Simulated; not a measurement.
# SrAl2S4 (Cccm): V_Al, q = +1, part 2 of 2

Aim: the structure, spin and electronic states of V_Al in SrAl2S4 (Cccm) with charge +1. The model is a cell of 56 host atoms with 1 Al taken out.

Plane-wave PAW DFT, PBEsol; relaxation and single points of a defect supercell at fixed charge in a uniform background.

So far: Starting point; Relaxing the atoms, PBEsol.

## (2) Relaxing the atoms, PBEsol (continued)

Level of this step: plane-wave PAW DFT, PBEsol; relaxation of all atoms of a defect supercell at fixed charge in a uniform background.

The steps of the relaxation:

```
step  energy less that of the first step (eV)  largest force component (eV/Å)
   1                                   0.0000                          1.0378
   2                                  -0.5059                          0.5755
   3                                  -0.7980                          0.8149
   4                                  -1.1848                          1.4062
   5                                  -1.7210                          1.1906
   6                                  -1.7167                          2.6827
   7                                  -1.8969                          0.5871
   8                                  -1.9596                          0.2165
   9                                  -2.0111                          0.1828
  10                                  -2.0635                          0.1038
  11                                  -2.1100                          0.1232
  12                                  -2.1453                          0.0940
  13                                  -2.1506                          0.0739
  14                                  -2.1536                          0.0172
  15                                  -2.1536                          0.0172
```

Relaxation step 6 was tried and not accepted.

The atoms that moved most (Å, from the sites as typed, ahead of the random displacement, the mean shift of all atoms taken out):

```
atom      dx      dy      dz  length
 S27   0.718  -1.496   0.013   1.660
 S53   0.093   0.112  -0.097   0.175
Al14  -0.084  -0.136   0.009   0.160
 Sr4   0.103   0.030   0.091   0.141
 Sr8   0.101   0.023  -0.087   0.136
 S47   0.048   0.098   0.055   0.122
 S31  -0.086  -0.003   0.002   0.086
 Sr3  -0.031  -0.015   0.079   0.086
```

The largest force component ends at 0.0172 eV/Å, within the tolerance of 0.02 eV/Å. The energy fell by 2.15 eV, counted from the randomly displaced start.

Neighbours of the ideal centre at the end:

```
atom  distance (Å)
 S27         0.735
 S30         2.190
 S47         2.351
 S53         2.414
Al13         2.915
Al14         3.051
 S25         3.667
 S42         3.789
 S51         3.791
 S31         3.815
 Sr8         3.837
 Sr4         3.845
```

Among the atoms that came to bonding distance: S30–S27 2.09 Å (from 3.42).

## (3) Single point

Defect states can disperse in a cell of this size, so the energy is taken again at a 2×2×2 shifted mesh, on the relaxed structure. This run also reports how far each state near the gap is spread, and the spin density at the nuclei.

The sampling is now a 2×2×2 shifted mesh.

File qp1_M2.point/input.yaml:

```yaml
crystal:
  checkpoint: "../qp1_M2.relax.run"
  host: checkpoint
total_charge: 1
basis:
  ecutwfc: 420
  xc_grid: 2
hamiltonian:
  xc: pbesol
kpoints:
  mp_grid: { grid: [2, 2, 2], shift: [0.5, 0.5, 0.5] }
magnetization:
  spin_polarized: true
  initial_magnetization: 2
  spin_locking: { lock_magnetization: hard }
scf:
  occupations: { method: fermi_dirac, width: 0.01 }
  max_iter: 100
output:
  forces: true
  eigenvalues: true
  charged_corrections:
    epsilon: [5.15, 4.65, 4.64]
    static_epsilon: [9.32, 8.46, 7.92]
    defect_position: [0.619155, 0.380845, 0.62021]
  eigenstates: { localisation: true }
  populations: true
  efg: {}
  band_densities: [{ bands: [v1, v1] }, { bands: [c1, c1] }]
  write_density: true
  write_potential: true
  volumetric_format: npy
  elf: true
checkpoint:
  read: "../qp1_M2.relax.run"
  write: "../qp1_M2.point.run"
  compress: false
  write_wavefunctions: false
  write_every: 100000
```

Command:

```sh
> dft run input.yaml --threads 8 --pin off --max-ram 22609MiB --backend cpu --events-out ev --progress --plain --runs-dir out
```

Numbers of over 12 decimals in the logs are rounded to 6 here.

What it wrote:

```text
[...]
crystal.checkpoint: the structure is that of <dir>, a `relax` run, at its step 15: its result, under pbesol at a charge of 1 e; 55 atoms read, 0 with a starting moment; crystal.structure_sha256 for this input is
Sr: output.efg is read without spin–orbit coupling, which moves field gradients at and beside such atoms by some per cent and up to a factor of two; PAW files take it under magnetization.noncollinear and magnetization.spin_orbit
[...]
Crystal: 55 atoms, lattice volume = 1277.713 Å³
Basis set: ecut = 420 eV, 24919 PW (Γ), exchange–correlation on 200×162×160 points (8 copies of the dense FFT grid, shifted against one another)
Bands: 214, of which v1, the nominal top of the filled ones, is band 158 counted from 1 (157 counted from 0)
Symmetry: 1 space group operations
[...]
k-points: 4 of 8 (time reversal used)
[...]
Starting moments: Σ|m| = 2 μB on 55 of 55 sites; this step starts from the density that it was given
[...]
SCF iter   7: F=-64204.265751 eV  HF=-64204.265751 eV  |F-HF|=4.49e-8  |Δ(HF+E_count)|=   1.60e-7  Δρ=5.69e-7 (↑5.69e-7 ↓5.01e-7)  dr2=2.72e-8  dr2_m=6.38e-10  M=2.000 μB ∫|m|=2.103 μB  ethr=3.16e-11  ⟨swp⟩=14.2  Hψ=13340  notcnv=0
SCF 1 converged in 7 iterations: F = -64204.265751 eV  dr2 = 2.72e-8
[...]
SCF converged after 7 iterations
Stability checked in part: among states of this total moment the steps that led to this state did not find it unstable. No probe was made; neither looks for a lower state of another moment (fixed_total_moment; see scf.lower_state_search)
Magnetization: 2.0000 μB (159.0000 up, 157.0000 down)
Absolute magnetization: 2.1005 μB (∫|ρ↑−ρ↓|, with the PAW one-centre terms)
[...]
Per-site moments (μB) at R_I (Å): [(0.000284754, 1.256648), (0.00192928, 1.264726), (0.00242772, 1.243677), [... 52 left out ...]
Free energy (F): -64204.265751 eV
[...]
Internal energy: -64204.265751 eV  (E = F + TS)
E sigma→0 (E₀):  -64204.265751 eV
Fermi energy:    4.939423 (↑ 5.852682, ↓ 4.664368) eV
[...]
--- Forces (eV/Å), atoms counted from 1 ---
  atom   1  Sr    -0.00001385     0.00162820     0.00140424
  atom   2  Sr     0.00070534    -0.00482515    -0.00137168
  [... 10 atoms left out ...]
  atom  13  Al    -0.01563938     0.00530162     0.02638186
  atom  14  Al    -0.01841245     0.02135474    -0.00072857
  [... 10 atoms left out ...]
  atom  25  S      0.02025600     0.00773207     0.00414354
  [... 1 atom left out ...]
  atom  27  S      0.01983239     0.00742303    -0.04854236
  [... 2 atoms left out ...]
  atom  30  S      0.00057697    -0.00704975     0.00681675
  atom  31  S     -0.02654329    -0.02169492    -0.00516000
  [... 10 atoms left out ...]
  atom  42  S     -0.04079405    -0.00543748     0.00517995
  [... 4 atoms left out ...]
  atom  47  S      0.03040409     0.01008899     0.01458208
  [... 3 atoms left out ...]
  atom  51  S      0.02264442    -0.00727157    -0.00472693
  [... 1 atom left out ...]
  atom  53  S     -0.05270408    -0.00325810     0.00715004
  [... 2 atoms left out ...]
  max |Σ_I F_I| component: 2.33e-5 eV/Å
--- PAW observables at the nuclei: V_zz in 10²¹ V/m², potentials from the cell's mean, atoms counted from 1 ---
  [... 24 lines on atoms farther from the defect left out ...]
  atom  13  Al V_zz =    +1.454834   η = 0.3328   by run symmetry: allowed
            electrostatic potential = -1226.557984 V   contact ρ = 10041.495957 e/Å³   contact ρ_s (e/Å³): all electrons -0.178807, valence -0.178269
  atom  14  Al V_zz =    +3.603615   η = 0.0709   by run symmetry: allowed
[...]
atom  25  S  V_zz =    -5.389804   η = 0.5561   by run symmetry: allowed
[...]
atom  27  S  V_zz =   +17.378107   η = 0.5880   by run symmetry: allowed
[...]
atom  30  S  V_zz =   +24.281426   η = 0.3021   by run symmetry: allowed
[...]
atom  31  S  V_zz =    -5.427473   η = 0.6326   by run symmetry: allowed
[...]
atom  42  S  V_zz =    -5.128538   η = 0.4546   by run symmetry: allowed
[...]
atom  47  S  V_zz =   +13.916885   η = 0.6264   by run symmetry: allowed
[...]
atom  51  S  V_zz =    -5.135513   η = 0.4296   by run symmetry: allowed
[...]
atom  53  S  V_zz =   +14.169934   η = 0.6146   by run symmetry: allowed
[...]
F Makov-Payne    = n/a  (the rows are of the electrons' constant alone; dft place-levels tells what screens the charge)
[...]
--- Band table (eV; the first three rows and the last of 8) ---
[...]
[... further k-points left out ...]
--- Löwdin populations: 55 sites ---
  site symbol       q [e]    m [muB]
     0     Sr      8.3205     0.0001
     1     Sr      8.3219    -0.0005
  [... 10 atoms left out ...]
    12     Al      2.4807    -0.0092
    13     Al      2.4541     0.0640
  [... 10 atoms left out ...]
    24      S      6.5644     0.0103
  [... 1 atom left out ...]
    26      S      5.9739     0.4270
  [... 2 atoms left out ...]
    29      S      6.1936     0.1144
    30      S      6.5916     0.0008
  [... 10 atoms left out ...]
    41      S      6.5613     0.0154
  [... 4 atoms left out ...]
    46      S      6.4877     0.5524
  [... 3 atoms left out ...]
    50      S      6.5619     0.0138
  [... 1 atom left out ...]
    52      S      6.4865     0.5652
  [... 2 atoms left out ...]
  spilling = 0.012303 (of n_electrons = 316.000000)
--- Band densities, each state counted as filled ---
  window                                       electrons  max residual (eV)  cut levels
  bands: [v1, v1]                    1.000000 + 1.000000             2.7e-4           0
  bands: [c1, c1]                    1.000000 + 1.000000             1.9e-4           0
```

It took 1.9 min on 8 threads of Arm Neoverse V2, shared host; peak memory 8.8 GiB; 12 min of CPU time.

The column dr2 measures how far the density is from self-consistency, as an energy; F and HF (Harris–Foulkes) agree once it is small.

Under PBEsol at a 2×2×2 shifted mesh the largest force component on this structure is 0.07 eV/Å.

States next to the filling edge at the first k-point, on the run's own zero (eigenstates.tsv). The participation number counts the atoms that a state is spread over, of 55; bands count from 0.

```
spin  band  energy (eV)  occupation  participation  largest share on  share
down   151        3.905        1.00           28.3               S36   0.07
down   152        4.079        1.00           18.8               S47   0.11
down   153        4.119        1.00           16.0               S53   0.14
down   154        4.149        1.00           27.7               S47   0.09
down   155        4.210        1.00           29.3               S49   0.06
down   156        4.225        1.00           24.5               S36   0.07
down   157        5.098        0.00            6.9               S53   0.25
down   158        5.460        0.00            5.4               S27   0.27
down   159        7.036        0.00            4.1               S27   0.36
down   160        7.899        0.00            7.0              Al14   0.32
down   161        8.341        0.00           40.9               Sr7   0.05
  up   153        4.060        1.00           17.9               S53   0.10
  up   154        4.096        1.00           33.4               S29   0.05
  up   155        4.200        1.00           27.0               S49   0.06
  up   156        4.220        1.00           25.2               S36   0.06
  up   157        4.540        1.00            9.1               S47   0.19
  up   158        4.803        1.00            6.0               S27   0.29
  up   159        6.906        0.00            3.9               S27   0.36
  up   160        7.737        0.00            6.0              Al14   0.34
  up   161        8.327        0.00           41.1               Sr7   0.05
  up   162        8.419        0.00           47.5               Sr5   0.04
  up   163        8.454        0.00           43.5              Al22   0.04
```

Under PBEsol at the first k-point of a 2×2×2 shifted mesh, the highest filled state is spin up, spread over 6 of 55 atoms, and the lowest empty one, 0.29 eV above it, is spin down, spread over 7 of 55 atoms.

Valence electrons by atom (Löwdin), nearest atoms first, with the excess over far atoms of the same element, which can also hold differences between inequivalent host sites (the log counts sites from 0):

```
atom  distance from the centre (Å)  electrons  excess
 S27                          0.74      5.974  -0.590
 S30                          2.19      6.194  -0.370
 S47                          2.35      6.488  -0.076
 S53                          2.41      6.487  -0.077
Al13                          2.91      2.481   0.037
Al14                          3.05      2.454   0.010
 S25                          3.67      6.564   0.001
 S42                          3.79      6.561  -0.002
```

The largest moments in the atoms' spheres: S53 0.32, S47 0.32, S27 0.25, S30 0.06, S48 0.03, S41 0.03 μB.

Isotropic hyperfine couplings from the contact spin densities (Fermi contact term with core polarisation, no dipolar part), the largest:

```
atom  isotope  distance from the centre (Å)  contact spin density (e/Å³)  A (MHz)
 S27      33S                          0.74                         3.14     80.0
Al14     27Al                          3.05                        0.265     22.9
Al13     27Al                          2.91                       -0.179    -15.4
 S47      33S                          2.35                        0.584     14.9
 S48      33S                          5.60                        0.495     12.6
 S53      33S                          2.41                        0.475     12.1
Al18     27Al                          5.22                        0.136     11.8
 S41      33S                          5.60                        0.414     10.5
Al17     27Al                          5.22                        0.122     10.5
 S25      33S                          3.67                        0.144      3.7
```

Spin density in the ac plane at fractional y = 0.381, through the centre, with atoms of Sr and Al and S within 0.45 Å of it.

Values in e/Å³, 13 rows by 16 columns, each cell a mean:
```
0.00 0.00 0.00 0.00 0.00 0.04 0.03 0.00 0.00 0.00 0.00 0.00 0.00 0.00 0.00 0.00
0.00 0.00 0.00 0.00 0.00 0.02 0.03 0.01 0.00 0.00 0.00 0.00 0.00 0.00 0.00 0.00
0.00 0.00 0.00 0.00 0.00 0.00 0.02 0.18 0.05 0.00 0.00 0.00 0.00 0.00 0.00 0.00
0.00 0.00 0.00 0.00 0.00 0.00 0.00 0.05 0.03 0.00 0.00 0.00 0.00 0.00 0.00 0.00
0.00 0.00 0.00 0.00 0.00 0.00 0.00 0.00 0.00 0.03 0.04 0.00 0.00 0.00 0.00 0.00
0.00 0.00 0.00 0.00 0.00 0.00 0.00 0.00 0.00 0.01 0.07 0.05 0.00 0.00 0.00 0.00
0.00 0.00 0.00 0.00 0.00 0.00 0.00 0.00 0.01 0.01 0.01 0.02 0.01 0.00 0.00 0.00
0.00 0.00 0.00 0.00 0.00 0.00 0.00 0.00 0.00 0.01 0.03 0.01 0.00 0.00 0.00 0.00
0.00 0.00 0.00 0.00 0.00 0.00 0.00 0.00 0.00 0.00 0.01 0.02 0.00 0.00 0.00 0.00
0.00 0.00 0.00 0.00 0.00 0.00 0.00 0.00 0.00 0.00 0.00 0.00 0.00 0.00 0.00 0.00
0.00 0.00 0.00 0.00 0.00 0.00 0.00 0.00 0.00 0.00 0.00 0.00 0.00 0.00 0.00 0.00
0.00 0.00 0.00 0.00 0.00 0.00 0.00 0.00 0.00 0.00 0.00 0.00 0.00 0.00 0.00 0.00
0.00 0.00 0.00 0.00 0.00 0.01 0.00 0.00 0.00 0.00 0.00 0.00 0.00 0.00 0.00 0.00
```
Columns run along a (14.7 Å), rows up along c (11.9 Å). Atoms in or near the plane, at fractional coordinates: Sr at (0.88, 0.12), Sr at (0.87, 0.63), Al at (0.62, 0.12), Al at (0.13, 0.13), Al at (0.13, 0.63), S at (0.16, 0.43), S at (0.16, 0.93), S at (0.92, 0.33), S at (0.92, 0.83), S at (0.42, 0.33), S at (0.41, 0.85).

ELF of down spins in the ac plane at fractional y = 0.381, through the centre, with atoms of Sr and Al and S within 0.45 Å of it. It is the smooth field of the valence electrons, not physical close to the nuclei.

Values, 13 rows by 16 columns, each cell a mean:
```
0.34 0.81 0.71 0.57 0.10 0.53 0.79 0.41 0.31 0.83 0.83 0.51 0.07 0.48 0.56 0.22
0.29 0.54 0.85 0.83 0.23 0.65 0.80 0.82 0.31 0.54 0.86 0.81 0.22 0.60 0.85 0.78
0.72 0.18 0.34 0.62 0.31 0.30 0.84 0.61 0.48 0.09 0.44 0.67 0.21 0.23 0.77 0.66
0.83 0.38 0.13 0.07 0.05 0.02 0.34 0.51 0.39 0.35 0.14 0.07 0.31 0.65 0.40 0.67
0.32 0.15 0.11 0.21 0.04 0.00 0.01 0.03 0.21 0.74 0.76 0.31 0.25 0.66 0.57 0.25
0.37 0.69 0.35 0.20 0.07 0.01 0.01 0.03 0.25 0.54 0.78 0.75 0.15 0.42 0.74 0.51
0.47 0.82 0.79 0.39 0.05 0.23 0.36 0.10 0.54 0.82 0.71 0.52 0.14 0.24 0.33 0.18
0.23 0.78 0.73 0.74 0.14 0.63 0.86 0.64 0.22 0.78 0.82 0.64 0.10 0.62 0.87 0.59
0.52 0.24 0.71 0.83 0.31 0.46 0.78 0.66 0.51 0.19 0.66 0.85 0.27 0.47 0.78 0.66
0.83 0.32 0.10 0.25 0.18 0.11 0.66 0.77 0.79 0.23 0.07 0.19 0.14 0.23 0.58 0.79
0.62 0.23 0.16 0.12 0.02 0.01 0.11 0.45 0.74 0.25 0.15 0.08 0.34 0.79 0.52 0.35
0.25 0.35 0.09 0.23 0.06 0.01 0.00 0.03 0.23 0.19 0.08 0.20 0.12 0.63 0.53 0.39
0.45 0.83 0.70 0.23 0.07 0.10 0.15 0.04 0.42 0.78 0.55 0.19 0.06 0.18 0.61 0.48
```
Columns run along a (14.7 Å), rows up along c (11.9 Å). Atoms in or near the plane, at fractional coordinates: Sr at (0.88, 0.12), Sr at (0.87, 0.63), Al at (0.62, 0.12), Al at (0.13, 0.13), Al at (0.13, 0.63), S at (0.16, 0.43), S at (0.16, 0.93), S at (0.92, 0.33), S at (0.92, 0.83), S at (0.42, 0.33), S at (0.41, 0.85).

ELF in the ac plane at fractional y = 0.381, through the centre, with atoms of Sr and Al and S within 0.45 Å of it. It is the smooth field of the valence electrons, not physical close to the nuclei.

Ten even steps from '0' (0.00) to '9' (0.91), each cell a mean:
```
05997788730014788741026899997410014543100
02799668862026899986104899898730027999752
31269999985115998899721389999972027999997
74114899997203798558862037999984115998679
97410146776300489877873101478873101599658
99741001123200047999863100012321121148989
99852111000000002567642232100001588732578
57620012100000000012213577631001698786224
12310002320000000000002689986300388228720
13454100221000000000001378999730038856961
15789852121000000000134457889962001589972
16999997410000111000268887777763000124541
16997688730002566530048998875431014653100
02799668862015899985104899888520026999852
31269999985115899999620379999961027999997
74114899997202799668862015899994115997579
97410146776300489746885200146773101699658
99741000123200147988997410001110011148989
99852111000000003578999621100001477622578
57620022100000000135688510121001699885124
12310002320000000000134100022100388338720
13454100221000000000013310002210048735961
15789852121000000000135786311210002789972
16899997310001233100147899974110000135651
```
Columns run along a (14.7 Å), rows up along c (11.9 Å). Atoms in or near the plane, at fractional coordinates: Sr at (0.88, 0.12), Sr at (0.87, 0.63), Al at (0.62, 0.12), Al at (0.13, 0.13), Al at (0.13, 0.63), S at (0.16, 0.43), S at (0.16, 0.93), S at (0.92, 0.33), S at (0.92, 0.83), S at (0.42, 0.33), S at (0.41, 0.85).

From the caveats of place-levels on the PBEsol run of this state at a 2×2×2 shifted mesh, each cut to its opening words:

- charge +1 (2 μB): it parts from the run at its places by a charge that spreads by about 2 Å along one vector (1.6 Å or more is wide), by the spins about the atoms, where the [...]
- charge +1 (2 μB): its displacements don't fall off away from the defect: farther atoms stand 0.027 Å off the host's places

## (4) Outcome

| Quantity | Value |
| --- | --- |
| charge | +1 |
| total moment | 2.00 μB, locked in the input |
| energy over the lowest state of this charge, uncorrected | 0.53 eV |
| energy gained in the first finished relaxation of this state as set up | 2.15 eV, from the randomly displaced start |
| largest displacement from the ideal sites | 1.66 Å |
| atoms nearest to the centre | S 0.74, S 2.19, S 2.35, S 2.41, Al 2.91, Al 3.05 Å |
| correction by place-levels, image charge and alignment (PBEsol) | 0.07 eV |
| highest filled state at the first k-point | spin up, spread over 6 of 55 atoms |
| lowest empty state at the first k-point | 0.29 eV above it, spin down, spread over 7 of 55 atoms |
| largest contact hyperfine coupling | 80 MHz (33S, S27) |

At charge +1 the cell relaxes by 2.15 eV from its start (a figure that depends in part on that start) in its first finished relaxation; after the last one (PBEsol) atoms stand up to 1.66 Å from the ideal sites; at the first k-point the highest filled state is spread over 6 of 55 atoms and the lowest empty one lies 0.29 eV above it. place-levels (PBEsol) holds charge +1 at 0 μB (lowest) and 2 μB (0.49 eV over the lowest), and puts (+1/0) at 0.77 eV above the valence top, with a gap of 3.80 eV. Another run of this charge, with another spin or start, lies 0.53 eV lower under PBEsol at a 2×2×2 shifted mesh, so this is not the ground state. The energy fell by 2.154 eV from the randomly displaced start; against the sites as typed, S27 ends farthest off, by 1.66 Å, once the mean shift is taken out. Limits: PBEsol makes the gap too small and tends to spread out bound carriers.

[Logs are printed without paths, hosts, clocks, repeated set-up lines and the standing remarks that a program may print on its own settings, such as how far it seeks lower states.]

[Hosts, paths, dates, database ids (printed as entryN), source tags and the programs' standing remarks are cut or masked in the printed files.]

[A defect's name tells the site on which it was built; relaxed atoms can leave that site.]

[For some hosts the program warned that the k-mesh of the response run may be too coarse for force constants and the static dielectric constant; such warnings are not shown here.]
